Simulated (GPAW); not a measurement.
# Dielectric function and optical constants of SiC (Moissanite)

Aim: the dielectric function of SiC (Moissanite), and the optical constants that follow from it.

Main program and level: GPAW 26.7.0; DFT, PBE, plane-wave PAW (GPAW data sets), scalar-relativistic, RPA, optical limit.

Report form: the programs' logs are mostly left out.

**1. Starting point**

It takes space group P6_3mc (No. 186, hexagonal). The conventional cell has a = 3.013 Å, b = 3.013 Å, c = 4.945 Å, α = 90.00°, β = 90.00°, γ = 120.00°. Nearest to Si lie 4 C at 1.83 to 1.90 Å. Nearest to C lie 4 Si at 1.83 to 1.90 Å. Farther neighbours are not listed.

Structure file:

```
Si C
1.0
     3.01321    0.00000    0.00000
    -1.50660    2.60951    0.00000
     0.00000    0.00000    4.94495
Si C
2 2
Direct
  0.66667 0.33333 0.50000
  0.33333 0.66667 0.00000
  0.66667 0.33333 0.88500
  0.33333 0.66667 0.38500
```

**2. Ground state**

The self-consistent density comes first; it also tells whether there is a gap, which decides the occupations and the need for a Drude term.

This step: DFT, PBE, plane-wave PAW (GPAW data sets), scalar-relativistic, ground state (GPAW 26.7.0).

gs.py

```python
from ase import Atoms
from ase.dft.bandgap import bandgap
from gpaw import GPAW, PW, FermiDirac

atoms = Atoms(['Si', 'Si', 'C', 'C'],
              cell=[[3.013206870400, 0.000000000000, 0.000000000000],
                    [-1.506603435200, 2.609513696600, 0.000000000000],
                    [0.000000000000, 0.000000000000, 4.944950676800]],
              scaled_positions=[[0.666666666700, 0.333333333300, 0.500000000000],
                                [0.333333333300, 0.666666666700, 0.000000000000],
                                [0.666666666700, 0.333333333300, 0.885000000000],
                                [0.333333333300, 0.666666666700, 0.385000000000]],
              pbc=[True, True, True])
atoms.calc = GPAW(mode=PW(550), xc='PBE', kpts={'size': (9, 9, 5), 'gamma': True},
                  occupations=FermiDirac(0.05), maxiter=150, txt='gs.txt')
print('energy (eV)', atoms.get_potential_energy())
print('Fermi level (eV)', atoms.calc.get_fermi_level())
print('valence electrons', atoms.calc.get_number_of_electrons())
print('gap (eV)', bandgap(atoms.calc, output=None)[0])
print('direct gap (eV)', bandgap(atoms.calc, direct=True, output=None)[0])
atoms.calc.write('gs.gpw')
```

Run with:

```console
> OMP_NUM_THREADS=1 python gs.py
```

It took 16 s on 1 thread of Arm Neoverse V1, shared host; peak memory 0.15 GiB.

This step gave:

* energy: -29.69 eV
* Fermi energy: 10.50 eV
* gap on the k-mesh: 2.197 eV
* direct gap on the mesh: 4.237 eV
* electrons: 16

There is a gap, 2.20 eV on this mesh (points off the mesh can give less), so no carriers' term is needed.

**3. Bands for the response**

At the fixed density, many empty bands are solved on the mesh of the response, since the spectrum sums over them.

This step: DFT, PBE, plane-wave PAW (GPAW data sets), scalar-relativistic, bands at fixed density (GPAW 26.7.0).

nscf.py

```python
from ase.dft.bandgap import bandgap
from gpaw import GPAW, FermiDirac

calc = GPAW('gs.gpw').fixed_density(kpts={'size': (12, 12, 6), 'gamma': True}, nbands=38, convergence={'bands': 32},
                                    occupations=FermiDirac(0.001), txt='nscf.txt')
print('gap (eV)', bandgap(calc, output=None)[0])
print('direct gap (eV)', bandgap(calc, direct=True, output=None)[0])
print('top band over the Fermi level (eV)', min(calc.get_eigenvalues(kpt=k)[31] for k in range(len(calc.get_ibz_k_points()))) - calc.get_fermi_level())
calc.write('full.gpw', mode='all')
```

Run with:

```console
> OMP_NUM_THREADS=1 python nscf.py
```

The job ended after 1.9 min (1 thread; peak memory 0.24 GiB).

Read-outs, printed or worked out from the files:

```
direct gap on the mesh : 4.197 eV
```

**4. Spectrum**

The spectrum is a sum over vertical transitions between filled and empty bands at the fixed density, so many empty bands are needed.

This step: DFT, PBE, plane-wave PAW (GPAW data sets), scalar-relativistic, RPA, optical limit (GPAW 26.7.0).

df.py

```python
from gpaw.response.df import DielectricFunction

df = DielectricFunction('full.gpw', frequencies={'type': 'nonlinear', 'domega0': 0.03, 'omega2': 8},
                        ecut=50,
                        eta=0.12,
                        nbands=32,
                        txt='df.txt')
for direction in ['x', 'z']:
    df.get_dielectric_function(xc='RPA', direction=direction, filename=f'df_{direction}.csv')
```

Run with:

```console
> OMP_NUM_THREADS=1 python df.py
```

It took 13 s on 1 thread; peak memory 0.23 GiB.

Read-outs, printed or worked out from the files:

* electronic dielectric constant ε∞, mean over x, y and z (by symmetry where fewer were run): 6.645
* main peak of Im epsilon, first axis: 7.381 eV

The Im ε has structure finer than the step of the table below, so its rows give means over 0.25 eV, whole bins alone (the curve runs from 0 to 14.0 eV). Peaks (eV: height): E ∥ x 6.548: 14.8, 7.381: 15.8, 8.516: 11.4; E ∥ z 5.221: 9.51, 6.656: 18.9, 8.026: 14.9.

Values under the direct gap are tails of Lorentzian lines. Im ε against photon energy; means over each step:

| photon energy (eV) | E ∥ x | E ∥ z |
| --- | --- | --- |
| 0.25 | 0.00547 | 0.00690 |
| 0.50 | 0.0110 | 0.0139 |
| 0.75 | 0.0167 | 0.0212 |
| 1.00 | 0.0227 | 0.0289 |
| 1.25 | 0.0291 | 0.0371 |
| 1.50 | 0.0359 | 0.0460 |
| 1.75 | 0.0434 | 0.0560 |
| 2.00 | 0.0518 | 0.0673 |
| 2.25 | 0.0612 | 0.0803 |
| 2.50 | 0.0720 | 0.0956 |
| 2.75 | 0.0846 | 0.114 |
| 3.00 | 0.0996 | 0.137 |
| 3.25 | 0.118 | 0.166 |
| 3.50 | 0.141 | 0.204 |
| 3.75 | 0.171 | 0.257 |
| 4.00 | 0.211 | 0.336 |
| 4.25 | 0.270 | 0.467 |
| 4.50 | 0.371 | 0.735 |
| 4.75 | 0.582 | 1.58 |
| 5.00 | 1.24 | 4.83 |
| 5.25 | 2.49 | 8.45 |
| 5.50 | 3.02 | 5.92 |
| 5.75 | 4.97 | 10.3 |
| 6.00 | 9.00 | 11.5 |
| 6.25 | 12.4 | 12.6 |
| 6.50 | 14.3 | 15.6 |
| 6.75 | 13.2 | 16.9 |
| 7.00 | 11.7 | 12.0 |
| 7.25 | 13.7 | 11.0 |
| 7.50 | 15.1 | 12.6 |
| 7.75 | 13.0 | 12.8 |
| 8.00 | 10.2 | 14.1 |
| 8.25 | 9.64 | 10.8 |
| 8.50 | 11.1 | 9.85 |
| 8.75 | 10.5 | 9.29 |
| 9.00 | 9.61 | 8.54 |
| 9.25 | 8.80 | 8.20 |
| 9.50 | 9.27 | 8.09 |
| 9.75 | 8.64 | 7.96 |
| 10.00 | 6.51 | 5.66 |
| 10.25 | 6.24 | 5.16 |
| 10.50 | 5.69 | 4.98 |
| 10.75 | 4.76 | 4.87 |
| 11.00 | 4.75 | 3.82 |
| 11.25 | 4.96 | 4.24 |
| 11.50 | 4.54 | 3.64 |
| 11.75 | 3.88 | 3.04 |
| 12.00 | 3.52 | 2.76 |
| 12.25 | 3.53 | 3.48 |
| 12.50 | 3.27 | 3.42 |
| 12.75 | 2.57 | 2.73 |
| 13.00 | 2.21 | 2.07 |
| 13.25 | 2.23 | 1.89 |
| 13.50 | 2.21 | 2.43 |
| 13.75 | 2.16 | 2.52 |

Table of Re ε by photon energy:

| photon energy (eV) | E ∥ x | E ∥ z |
| --- | --- | --- |
| 0.0 | 6.46 | 7.02 |
| 0.5 | 6.48 | 7.05 |
| 1.0 | 6.55 | 7.14 |
| 1.5 | 6.67 | 7.29 |
| 2.0 | 6.85 | 7.53 |
| 2.5 | 7.11 | 7.86 |
| 3.0 | 7.46 | 8.34 |
| 3.5 | 7.95 | 9.03 |
| 4.0 | 8.67 | 10.1 |
| 4.5 | 9.79 | 12.1 |
| 5.0 | 11.9 | 15.9 |
| 5.5 | 13.4 | 13.1 |
| 6.0 | 16.0 | 12.1 |
| 6.5 | 10.2 | 11.1 |
| 7.0 | 6.70 | 2.22 |
| 7.5 | 3.20 | 3.55 |
| 8.0 | 0.260 | 0.212 |
| 8.5 | 0.745 | -1.34 |
| 9.0 | -1.45 | -1.92 |
| 9.5 | -1.86 | -2.59 |
| 10.0 | -3.56 | -4.36 |
| 10.5 | -3.27 | -2.85 |
| 11.0 | -2.14 | -2.90 |
| 11.5 | -3.02 | -3.11 |
| 12.0 | -2.73 | -2.06 |
| 12.5 | -2.98 | -2.63 |
| 13.0 | -2.30 | -2.54 |
| 13.5 | -1.95 | -1.56 |

Table of refractive index n and extinction k by photon energy:

| photon energy (eV) | n, E ∥ x | k, E ∥ x | n, E ∥ z | k, E ∥ z |
| --- | --- | --- | --- | --- |
| 0 | 2.54 | 0 | 2.65 | 0 |
| 1 | 2.56 | 0.00444 | 2.67 | 0.00540 |
| 2 | 2.62 | 0.00988 | 2.74 | 0.0123 |
| 3 | 2.73 | 0.0182 | 2.89 | 0.0236 |
| 4 | 2.94 | 0.0357 | 3.18 | 0.0526 |
| 5 | 3.45 | 0.170 | 4.03 | 0.595 |
| 6 | 4.14 | 1.07 | 3.79 | 1.48 |
| 7 | 3.17 | 1.83 | 2.67 | 2.22 |
| 8 | 2.29 | 2.23 | 2.74 | 2.70 |
| 9 | 2.03 | 2.36 | 1.84 | 2.30 |
| 10 | 1.36 | 2.33 | 1.14 | 2.38 |
| 11 | 1.24 | 1.92 | 0.945 | 1.95 |
| 12 | 0.926 | 1.89 | 0.812 | 1.65 |
| 13 | 0.657 | 1.65 | 0.600 | 1.70 |

The loss function −Im 1/ε at q → 0 has structure finer than the step of the table below, so its rows give means over 0.25 eV, whole bins alone (the curve runs from 0 to 14.0 eV). Peaks (eV: height): E ∥ z 12.102: 0.265, 13.339: 0.331.

Values under the direct gap are tails of Lorentzian lines. The loss function −Im 1/ε at q → 0 by energy loss; means over each step:

```csv
energy loss (eV),E ∥ x,E ∥ z
0.25,1.3e-4,1.4e-4
0.50,2.6e-4,2.8e-4
0.75,3.9e-4,4.2e-4
1.00,5.3e-4,5.7e-4
1.25,6.7e-4,7.1e-4
1.50,8.1e-4,8.7e-4
1.75,9.5e-4,0.00102
2.00,0.00110,0.00119
2.25,0.00126,0.00136
2.50,0.00142,0.00155
2.75,0.00160,0.00175
3.00,0.00179,0.00196
3.25,0.00199,0.00221
3.50,0.00222,0.00250
3.75,0.00249,0.00284
4.00,0.00280,0.00328
4.25,0.00320,0.00390
4.50,0.00384,0.00496
4.75,0.00505,0.00771
5.00,0.00852,0.0172
5.25,0.0155,0.0370
5.50,0.0159,0.0293
5.75,0.0188,0.0337
6.00,0.0268,0.0415
6.25,0.0380,0.0463
6.50,0.0466,0.0438
6.75,0.0607,0.0576
7.00,0.0649,0.0811
7.25,0.0575,0.0819
7.50,0.0631,0.0736
7.75,0.0776,0.0763
8.00,0.0977,0.0699
8.25,0.101,0.0883
8.50,0.0890,0.0991
8.75,0.0947,0.101
9.00,0.102,0.111
9.25,0.111,0.112
9.50,0.104,0.113
9.75,0.0988,0.101
10.00,0.118,0.114
10.25,0.130,0.140
10.50,0.132,0.150
10.75,0.150,0.139
11.00,0.172,0.166
11.25,0.157,0.171
11.50,0.154,0.161
11.75,0.163,0.183
12.00,0.179,0.234
12.25,0.188,0.231
12.50,0.170,0.186
12.75,0.178,0.182
13.00,0.215,0.199
13.25,0.246,0.289
13.50,0.256,0.292
13.75,0.263,0.255
```

The Im ε, E ∥ x has structure finer than the step of the table below, so its rows give means over 0.5 eV, whole bins alone (the curve runs from 0 to 14.0 eV). Peaks (eV: height): without local fields 6.55: 16.4, 7.38: 17.9, 8.45: 12.8; with local fields 6.55: 14.8, 7.38: 15.8, 8.52: 11.4.

Values under the direct gap are tails of Lorentzian lines. The Im ε, E ∥ x by photon energy; means over each step:

```csv
photon energy (eV),without local fields,with local fields
0.5,0.0122,0.0110
1.0,0.0252,0.0228
1.5,0.0399,0.0360
2.0,0.0575,0.0519
2.5,0.0801,0.0722
3.0,0.111,0.100
3.5,0.158,0.142
4.0,0.237,0.213
4.5,0.425,0.383
5.0,1.49,1.38
5.5,3.60,3.19
6.0,10.6,8.99
6.5,15.3,13.8
7.0,13.5,12.2
7.5,16.5,14.8
8.0,11.4,10.4
8.5,12.1,10.7
9.0,10.5,9.60
9.5,9.65,9.09
10.0,7.08,6.87
10.5,5.58,5.65
11.0,4.87,4.78
11.5,4.48,4.48
12.0,3.58,3.57
12.5,2.90,3.21
13.0,2.10,2.27
13.5,2.01,2.21
```

From ε follow the optical constants at some laser and lamp lines:

```
wavelength (nm)   n x    k x  R (%) x   1/α x   n z    k z  R (%) z   1/α z
           1550  2.55  0.004     19.1   35 µm  2.66  0.004     20.6   29 µm
           1064  2.57  0.005     19.3   16 µm  2.68  0.006     20.8   13 µm
            532  2.65  0.012     20.4  3.5 µm  2.78  0.015     22.2  2.8 µm
            450  2.70  0.016     21.1  2.3 µm  2.84  0.020     23.0  1.8 µm
            405  2.74  0.019     21.7  1.7 µm  2.90  0.025     23.7  1.3 µm
            308  2.95  0.036     24.4  673 nm  3.19  0.054     27.3  454 nm
            248  3.45  0.170     30.5  116 nm  4.03  0.593     37.2   33 nm
```

Below the direct gap, k and the depth come from the tails of the Lorentzian lines, not from transitions.

Rows near the edge hang on the gap, which this functional as a rule makes too small, and phonon-assisted absorption is left out.

At 1064 nm the birefringence n(z) − n(x) is +0.114: the crystal is uniaxial positive at this level.

**5. Outcome**

```
electronic dielectric constant ε∞, mean over x, y and z (by symmetry where fewer were run) (RPA) : 6.65
main peak of Im epsilon, first axis                                                              : 7.38 eV
```

In words: At this level (PBE, RPA) SiC has a mean ε∞ = 6.65 and n = 2.55 at 1550 nm (E ∥ x), and Im ε peaks at 7.4 eV (E ∥ x). On the mesh the gap is 2.20 eV and the least direct gap 4.20 eV, so on this mesh the band edges lie at different points. Local fields change the static value along x from 6.87 to 6.46 (-6 %). Distinct maxima of Im ε, read by a parabola through the highest points, lie at 6.54 eV (15), 7.38 eV (16), 8.50 eV (11) and 9.49 eV (9.5) for E ∥ x. The static values by axis are 6.46 (x), 7.02 (z). At 1064 nm the birefringence n(z) − n(x) is +0.114: the crystal is uniaxial positive at this level. Excitons and phonon-assisted transitions are missing; PBE gaps are as a rule too small, which pulls the onset down and ε∞ up. The sum runs over mesh points, so small or evenly spaced maxima can still be ripples of the mesh. The atoms keep their fractional positions in the strained cell; they aren't relaxed.

[Machine, clock and banner lines and Python warnings are left out of the logs.]

[Logs are printed without paths, hosts, clocks, repeated set-up lines and the standing remarks that a program may print on its own settings, such as how far it seeks lower states.]

[Hosts, paths, dates, database ids (printed as entryN), source tags and the programs' standing remarks are cut or masked in the printed files.]
